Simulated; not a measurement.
# CeSi2Rh2: parallel and opposed starts

A self-consistent run ends on one state, which hangs on the start. Several orders of CeSi2Rh2 are therefore started and their energies compared.

Main program and level: unnamed code; PBE with U = 6 eV on Ce f; plane-wave spin-polarised DFT, collinear, default PAW files, self-consistent single point.

In doubt: a part-filled 4f shell, where there is one, can sit in one of many states, so energies may not be the lowest and differences between runs may mislead.

## Step 1: The structure

It takes space group I4/mmm (No. 139, tetragonal). The conventional cell has a = 4.098 Å, b = 4.098 Å, c = 10.083 Å, α = 90.00°, β = 90.00°, γ = 90.00°. Nearest to Ce lie 10 Si at 3.16 to 3.79 Å and 8 Rh at 3.25 Å. Nearest to Si lie 4 Rh at 2.41 Å and 1 Si at 2.51 Å and 5 Ce at 3.16 to 3.79 Å. Rh has 4 Si at 2.41 Å and 4 Rh at 2.90 Å and 4 Ce at 3.25 Å nearest. Farther neighbours are not listed.

## Step 2: Order 1, typed as ferro +

The density is converged from the given moments; the state reached depends on that start.

All moments start parallel, the simplest order.

Contents of input.yaml:

```yaml
crystal:
  lattice:
    - [-2.0490912874, 2.0490912874, 5.0413544481]
    - [2.0490912874, -2.0490912874, 5.0413544481]
    - [2.0490912874, 2.0490912874, -5.0413544481]
  atoms:
    - { symbol: Ce, position: [0.0, 0.0, 0.0], spin: 1.0 }
    - { symbol: Si, position: [0.62437742, 0.62437742, 0.0] }
    - { symbol: Si, position: [0.37562258, 0.37562258, 0.0] }
    - { symbol: Rh, position: [0.75, 0.25, 0.5] }
    - { symbol: Rh, position: [0.25, 0.75, 0.5] }
magnetization:
  spin_polarized: true
kpoints:
  mp_grid: { grid: [14, 14, 14] }
hamiltonian:
  xc: pbe
  hubbard: { sites: [{ species: Ce, l: f, u_eff: 6.0 }] }
scf:
  occupations: { method: fermi_dirac, width: 0.1 }
checkpoint:
  write: ground.run
  compress: false
  write_wavefunctions: false
  write_every: 100000
```

On the command line:

```bash
$ dft run input.yaml --threads 4 --pin off --max-ram 8192MiB --backend cpu --events-out ev --progress --plain --runs-dir out
```

Numbers of over 12 decimals in the logs are rounded to 6 here.

Output:

```text
basis.fft_grid_basis auto: the FFT boxes are laid along the combinations [[1, 0, 1], [0, 1, 1], [0, 0, 1]] of the cell's own vectors, 4.098, 4.098 and 5.815 Å long. The dense box has 30×30×40 points. Along the cell's own vectors, as sized, it would have 40×40×40, 1.78 times as many. Of the 16 symmetry operations that the crystal satisfies within crystal.symmetry.tolerance (time reversal apart; of a slab, those that k [...]
Ce: projections on atomic orbitals take those of the free atom [Kr 4d10] 4f1 5s2 5p6 5d1 6s2, of charge +0.00 (hamiltonian.pseudopotentials.projection_atoms); the dataset's partial waves leave at most 1.4e-5 of an orbital's norm unspanned inside its sphere
Si: projections on atomic orbitals take those of the free atom [Ne] 3s2 3p2, of charge +0.00 (hamiltonian.pseudopotentials.projection_atoms); the dataset's partial waves leave at most 6.1e-8 of an orbital's norm unspanned inside its sphere
Rh: projections on atomic orbitals take those of the free atom [Ar 3d10] 4s2 4p6 4d8 5s1, of charge +0.00 (hamiltonian.pseudopotentials.projection_atoms); the dataset's partial waves leave at most 8.9e-6 of an orbital's norm unspanned inside its sphere
band count auto-derived: 37 (N_el = 54.0; filled up to band 27; 33 by the electrons, moments and atoms)
Engine: dft, aarch64-unknown-linux-gnu
Pseudopotentials: kind: paw
Pseudopotential: Ce, paw, valence charge 12, recommended cutoff 420 eV (normal), Ce.paw
Pseudopotential: Si, paw, valence charge 4, recommended cutoff 420 eV (normal), Si.paw
Pseudopotential: Rh, paw, valence charge 17, recommended cutoff 420 eV (normal), Rh.paw
Functional definition: PBE
  parameter kappa = 0.804
  parameter beta = 0.066725
  exchange = pbe_x(kappa = kappa, mu = beta*pi^2/3)
  correlation = pbe_c(beta = beta)
Crystal: 5 atoms, lattice volume = 84.670 Å³
Basis set: ecut = 420 eV, 1677 PW (Γ), FFT grids on a1+a3, a2+a3, a3
Bands: 43, of which v1, the nominal top of the filled ones, is band 27 counted from 1 (26 counted from 0)
Symmetry: 16 space group operations
Space group: I4/mmm (ITA 139), of the structure as read, at distance tolerance 4.4e-5 Å
Magnetic group: BNS 139.531 (UNI 1191), of the structure as read, at distance tolerance 4.4e-5 Å
k-points: 244 of 2744
Non-local potential: Ce, projectors of the file, l = 0: 3, l = 1: 2, l = 2: 2, l = 3: 3
Non-local potential: Si, projectors of the file, l = 0: 2, l = 1: 2, l = 2: 2
Non-local potential: Rh, projectors of the file, l = 0: 3, l = 1: 2, l = 2: 2, l = 3: 1
PAW form: soft (Blöchl's): semilocal exchange-correlation on the pseudo side does not see the compensation charge
PAW one-centre angular grid: Ce, 590 points (default); XC on 64 Gauss nodes
PAW one-centre angular grid: Si, 110 points (default); XC on 64 Gauss nodes
PAW one-centre angular grid: Rh, 590 points (default); XC on 64 Gauss nodes
Initial density: superposition of atomic densities (chi_scale 0.1, normalization cell, long waves kept (reshape's long-wave potential 0.00 eV rms))
Initial wavefunctions: pseudopotential atomic-orbital guess
Functional: x = pbe(κ = 0.804, μ = 0.219515), c = pbe(β = 0.066725)
SCF iter   1: F=—  HF=-20664.573042 eV  |F-HF|=—  |Δ(HF+E_count)|=         —  Δρ=1.12e-1 (↑9.28e-2 ↓1.12e-1)  dr2=5.06e1  dr2_m=5.35e-1  M=1.005 μB ∫|m|=1.041 μB  β_m=0.30  ethr=3.10e-3  ⟨swp⟩=5.0  Hψ=79880  notcnv=0  defer=272
preconditioner: auto → Kerker (q_TF=auto, 2.531 Å⁻¹)  [metal: Δε(μ)=0.001 eV  Ē_g=9.457 eV  σ=0.100 eV  W_gap=0.00  n_scr=32 (ndim 8)  ℏωp=24.2 eV  f_vac=0.001  D(μ)=3.86/eV (n_scr^D=32)]
spin=Collinear: Kerker preconditioning applied to the charge; magnetization (m = ρ↑ − ρ↓) channel mixes plain (no charge-response kernel on spin).
SCF iter   2: F=—  HF=-20658.087460 eV  |F-HF|=—  |Δ(HF+E_count)|=    6.49e0  Δρ=5.33e-2 (↑2.96e-2 ↓5.33e-2)  dr2=4.13e0  dr2_m=2.74e-1  M=1.009 μB ∫|m|=1.025 μB  β_m=0.35  ethr=3.10e-3  ⟨swp⟩=2.4  Hψ=44440  notcnv=0
SCF iter   3: F=—  HF=-20657.509170 eV  |F-HF|=—  |Δ(HF+E_count)|=   5.78e-1  Δρ=2.88e-2 (↑1.36e-2 ↓2.88e-2)  dr2=4.86e-1  dr2_m=9.49e-2  M=1.025 μB ∫|m|=1.035 μB  β_m=0.67  ethr=3.10e-3  ⟨swp⟩=3.0  Hψ=39535  notcnv=0
SCF iter   4: F=—  HF=-20657.483469 eV  |F-HF|=—  |Δ(HF+E_count)|=   2.57e-2  Δρ=2.73e-3 (↑2.73e-3 ↓2.44e-3)  dr2=1.85e-2  dr2_m=7.23e-5  M=1.036 μB ∫|m|=1.046 μB  β_m=0.68  ethr=9.00e-4  ⟨swp⟩=3.0  Hψ=43527  notcnv=0
SCF iter   5: F=—  HF=-20657.476993 eV  |F-HF|=—  |Δ(HF+E_count)|=   6.48e-3  Δρ=1.36e-3 (↑1.36e-3 ↓1.22e-3)  dr2=5.23e-3  dr2_m=1.50e-5  M=1.044 μB ∫|m|=1.054 μB  β_m=0.84  ethr=3.42e-5  ⟨swp⟩=2.0  Hψ=29242  notcnv=0
SCF iter   6: F=—  HF=-20657.476373 eV  |F-HF|=—  |Δ(HF+E_count)|=   6.20e-4  Δρ=3.20e-4 (↑3.20e-4 ↓3.03e-4)  dr2=6.06e-4  dr2_m=1.14e-6  M=1.051 μB ∫|m|=1.063 μB  β_m=0.89  ethr=9.69e-6  ⟨swp⟩=2.4  Hψ=33187  notcnv=0
SCF iter   7: F=—  HF=-20657.476234 eV  |F-HF|=—  |Δ(HF+E_count)|=   1.39e-4  Δρ=1.56e-4 (↑1.56e-4 ↓1.53e-4)  dr2=9.91e-5  dr2_m=1.06e-7  M=1.053 μB ∫|m|=1.065 μB  β_m=0.94  ethr=1.12e-6  ⟨swp⟩=1.7  Hψ=24617  notcnv=0
Symmetry: 8 space group operations
k-points: 428 of 2744
Initial density: handed on by an earlier stage of this run
SCF iter   1: F=—  HF=-20657.499214 eV  |F-HF|=—  |Δ(HF+E_count)|=         —  Δρ=1.43e-2 (↑1.43e-2 ↓6.45e-4)  dr2=3.46e-2  dr2_m=4.29e-2  M=1.056 μB ∫|m|=1.089 μB  ethr=1.85e-6  ⟨swp⟩=7.3  Hψ=200684  notcnv=0  defer=1792
iteration 1: the SCF starts in the orbital order of the open f shells that the search before it chose, by its bands or by converging an SCF in each of two, with that order's moments; no other order was found more than 0.2 meV higher (one found slightly lower counts as degenerate)
preconditioner: auto → Kerker (q_TF=auto, 2.531 Å⁻¹)  [metal: Δε(μ)=0.003 eV  Ē_g=9.522 eV  σ=0.100 eV  W_gap=0.01  n_scr=32 (ndim 8)  ℏωp=24.2 eV  f_vac=0.002  D(μ)=2.56/eV (n_scr^D=14)]
spin=Collinear: Kerker preconditioning applied to the charge; magnetization (m = ρ↑ − ρ↓) channel mixes plain (no charge-response kernel on spin).
SCF iter   2: F=—  HF=-20657.505385 eV  |F-HF|=—  |Δ(HF+E_count)|=         —  Δρ=1.16e-3 (↑9.13e-4 ↓1.16e-3)  dr2=5.83e-3  dr2_m=1.54e-4  M=1.063 μB ∫|m|=1.107 μB  β_m=0.30  ethr=1.85e-6  ⟨swp⟩=3.4  Hψ=98407  notcnv=1
Mixer restart at iter 2: flushing history
SCF iter   3: F=—  HF=-20657.504845 eV  |F-HF|=—  |Δ(HF+E_count)|=   5.40e-4  Δρ=6.72e-4 (↑3.71e-4 ↓6.72e-4)  dr2=1.25e-3  dr2_m=8.69e-5  M=1.064 μB ∫|m|=1.109 μB  β_m=0.39  ethr=1.85e-6  ⟨swp⟩=2.1  Hψ=48299  notcnv=0
SCF iter   4: F=—  HF=-20657.504768 eV  |F-HF|=—  |Δ(HF+E_count)|=   7.64e-5  Δρ=3.64e-4 (↑1.69e-4 ↓3.64e-4)  dr2=2.82e-4  dr2_m=2.61e-5  M=1.065 μB ∫|m|=1.111 μB  β_m=0.63  ethr=1.85e-6  ⟨swp⟩=1.2  Hψ=37320  notcnv=0
SCF iter   5: F=—  HF=-20657.504747 eV  |F-HF|=—  |Δ(HF+E_count)|=   2.13e-5  Δρ=5.19e-5 (↑4.30e-5 ↓5.19e-5)  dr2=1.18e-5  dr2_m=3.66e-7  M=1.067 μB ∫|m|=1.115 μB  β_m=0.81  ethr=5.23e-7  ⟨swp⟩=2.0  Hψ=54125  notcnv=0
SCF iter   6: F=—  HF=-20657.504746 eV  |F-HF|=—  |Δ(HF+E_count)|=   1.34e-6  Δρ=2.27e-5 (↑2.27e-5 ↓1.78e-5)  dr2=1.70e-6  dr2_m=5.66e-8  M=1.068 μB ∫|m|=1.116 μB  β_m=0.91  ethr=2.19e-8  ⟨swp⟩=2.0  Hψ=56898  notcnv=0
SCF iter   7: F=—  HF=-20657.504746 eV  |F-HF|=—  |Δ(HF+E_count)|=   2.28e-7  Δρ=6.54e-6 (↑6.54e-6 ↓4.35e-6)  dr2=5.76e-8  dr2_m=9.53e-9  M=1.068 μB ∫|m|=1.116 μB  β_m=0.95  ethr=3.15e-9  ⟨swp⟩=2.1  Hψ=52612  notcnv=0
iter 8 did not close the SCF: its close was put off for a magnetic moment that had not settled (scf_convergence_deferred on its scf_iter line)
SCF iter   8: F=-20657.504746 eV  HF=-20657.504746 eV  |F-HF|=4.66e-8  |Δ(HF+E_count)|=   3.36e-7  Δρ=5.11e-6 (↑5.11e-6 ↓1.86e-6)  dr2=1.68e-8  dr2_m=5.14e-9  M=1.068 μB ∫|m|=1.116 μB  β_m=0.98  ethr=1.07e-10  ⟨swp⟩=1.8  Hψ=101352  notcnv=0
SCF iter   9: F=-20657.504746 eV  HF=-20657.504746 eV  |F-HF|=2.32e-8  |Δ(HF+E_count)|=   2.10e-7  Δρ=3.40e-6 (↑3.40e-6 ↓1.71e-6)  dr2=8.97e-9  dr2_m=2.43e-9  M=1.068 μB ∫|m|=1.116 μB  ethr=3.11e-11  ⟨swp⟩=1.6  Hψ=95535  notcnv=0
SCF 1 converged in 9 iterations: F = -20657.504746 eV  dr2 = 8.97e-9
  greatest PAW one-centre occupation: 1.000 electrons in one spin orbital (limit 2), on the Rh atom at site 4 (counted from 0), in its partial waves of l = 0
the search or the solves at the SCF's close seem to have found levels that the self-consistency loop had missed (the run counts 1). By its estimate they hold under 1e-12 electrons; where the run keeps them, the occupations were computed again with them
SCF converged after 16 iterations (7 of them in the search for the orbital order of the open f shells)
Magnetization: 1.0681 μB (27.5341 up, 26.4659 down)
Absolute magnetization: 1.0998 μB (∫|ρ↑−ρ↓|, with the PAW one-centre terms)
Spin contamination: 0.0994 ħ² per cell (⟨S²⟩ above its minimum at these occupations)
Per-site moments (μB) at R_I (Å): [(0.991099, 1.302496), (0.000525641, 0.993696), (0.000525641, 0.993696), (0.00443682, 0.993696), (0.00443682, 0.993696)]
Free energy (F): -20657.504746 eV
Harris-Foulkes:  -20657.504746 eV  (|F-HF|=2.32e-8)
Internal energy: -20657.421715 eV  (E = F + TS)
E sigma→0 (E₀):  -20657.463231 eV
Entropy (-TS):   -0.083032 eV (-16.606 meV/atom)
Fermi energy:    15.828832 eV
--- Per-component energies (eV) ---
  E_band       = -304.209027
  E_kinetic    = 1608.262401
  E_local      = -5319.297995  (includes V_loc(G=0)·N_el)
  E_nonlocal   = 718.695507
  E_hartree    = 2054.215900
  E_xc         = -782.547056
  E_vxc        = -905.282159  (∫ρ·V_xc dr)
  E_hubbard    = 0.265331  (on-site DFT+U / exact-exchange correction)
  E_vhub       = -2.656313  (the Hubbard potential's part of the band-sum identity)
  E_paw        = -13678.768566  (= ΣΔE_a)
  E_vpaw       = -512.362170  (= ΣTr[D̂ρ^β])
  E_aug_tail   = 0.001771  (compensation charges beyond the density's cutoff)
  E_ewald      = -5258.249008
  E_smearing   = -0.083032  (= −TS)
  E_closure    = 0.000000  (closes the sum)
  Σ components = -20657.504746   (vs F -20657.504746, Δ=0.00e0)
--- Band table (eV; the first three rows and the last of 856) ---
  k-point 0 ↑: bands = [... 23 lower, 14.0465, 14.4880, 14.7610, 14.7781, 15.0606, 15.7313, 17.7903, 18.3521, ... 12 higher]
  k-point 1 ↑: bands = [... 23 lower, 14.0780, 14.3962, 14.4870, 14.8375, 15.0769, 15.9238, 17.1920, 18.2342, ... 12 higher]
  k-point 2 ↑: bands = [... 23 lower, 14.0615, 14.0715, 14.1969, 15.0656, 15.1258, 16.1776, 16.3568, 18.5979, ... 12 higher]
  k-point 427 ↓: bands = [... 23 lower, 15.6921, 15.6951, 15.7392, 15.9531, 17.1008, 18.5508, 19.3495, 19.5198, ... 12 higher]
Occupation matrices written to <dir>
```

The job ended after 2.2 min (4 threads of Arm Neoverse V2, shared host; peak memory 2.4 GiB; 8.2 min of CPU time).

In the SCF lines HF is the Harris–Foulkes energy and dr2 the Hartree energy of the density residual, in eV; the loop may stop once dr2 is under the threshold and the program's other checks hold. Hψ counts applications of the Hamiltonian.

Site moment by atom:

```tsv
atom	site moment (μB)
Ce1	0.991
Si2	0.001
Si3	0.001
Rh4	0.004
Rh5	0.004
```

The run ends ferromagnetic, with moments up to 0.991 μB.

(Part 1 of 2 ends here.)

[Logs and program files are shortened in this print: banners, set-up blocks, solver, clock and traceback lines can be left out without a mark of their own.]

[Logs are printed without paths, hosts, clocks, repeated set-up lines and the standing remarks that a program may print on its own settings, such as how far it seeks lower states.]

[Hosts, paths, dates, database ids (printed as entryN), source tags and the programs' standing remarks are cut or masked in the printed files.]

[Where a cell is said to come from a database of computed structures, the database is the Materials Project.]
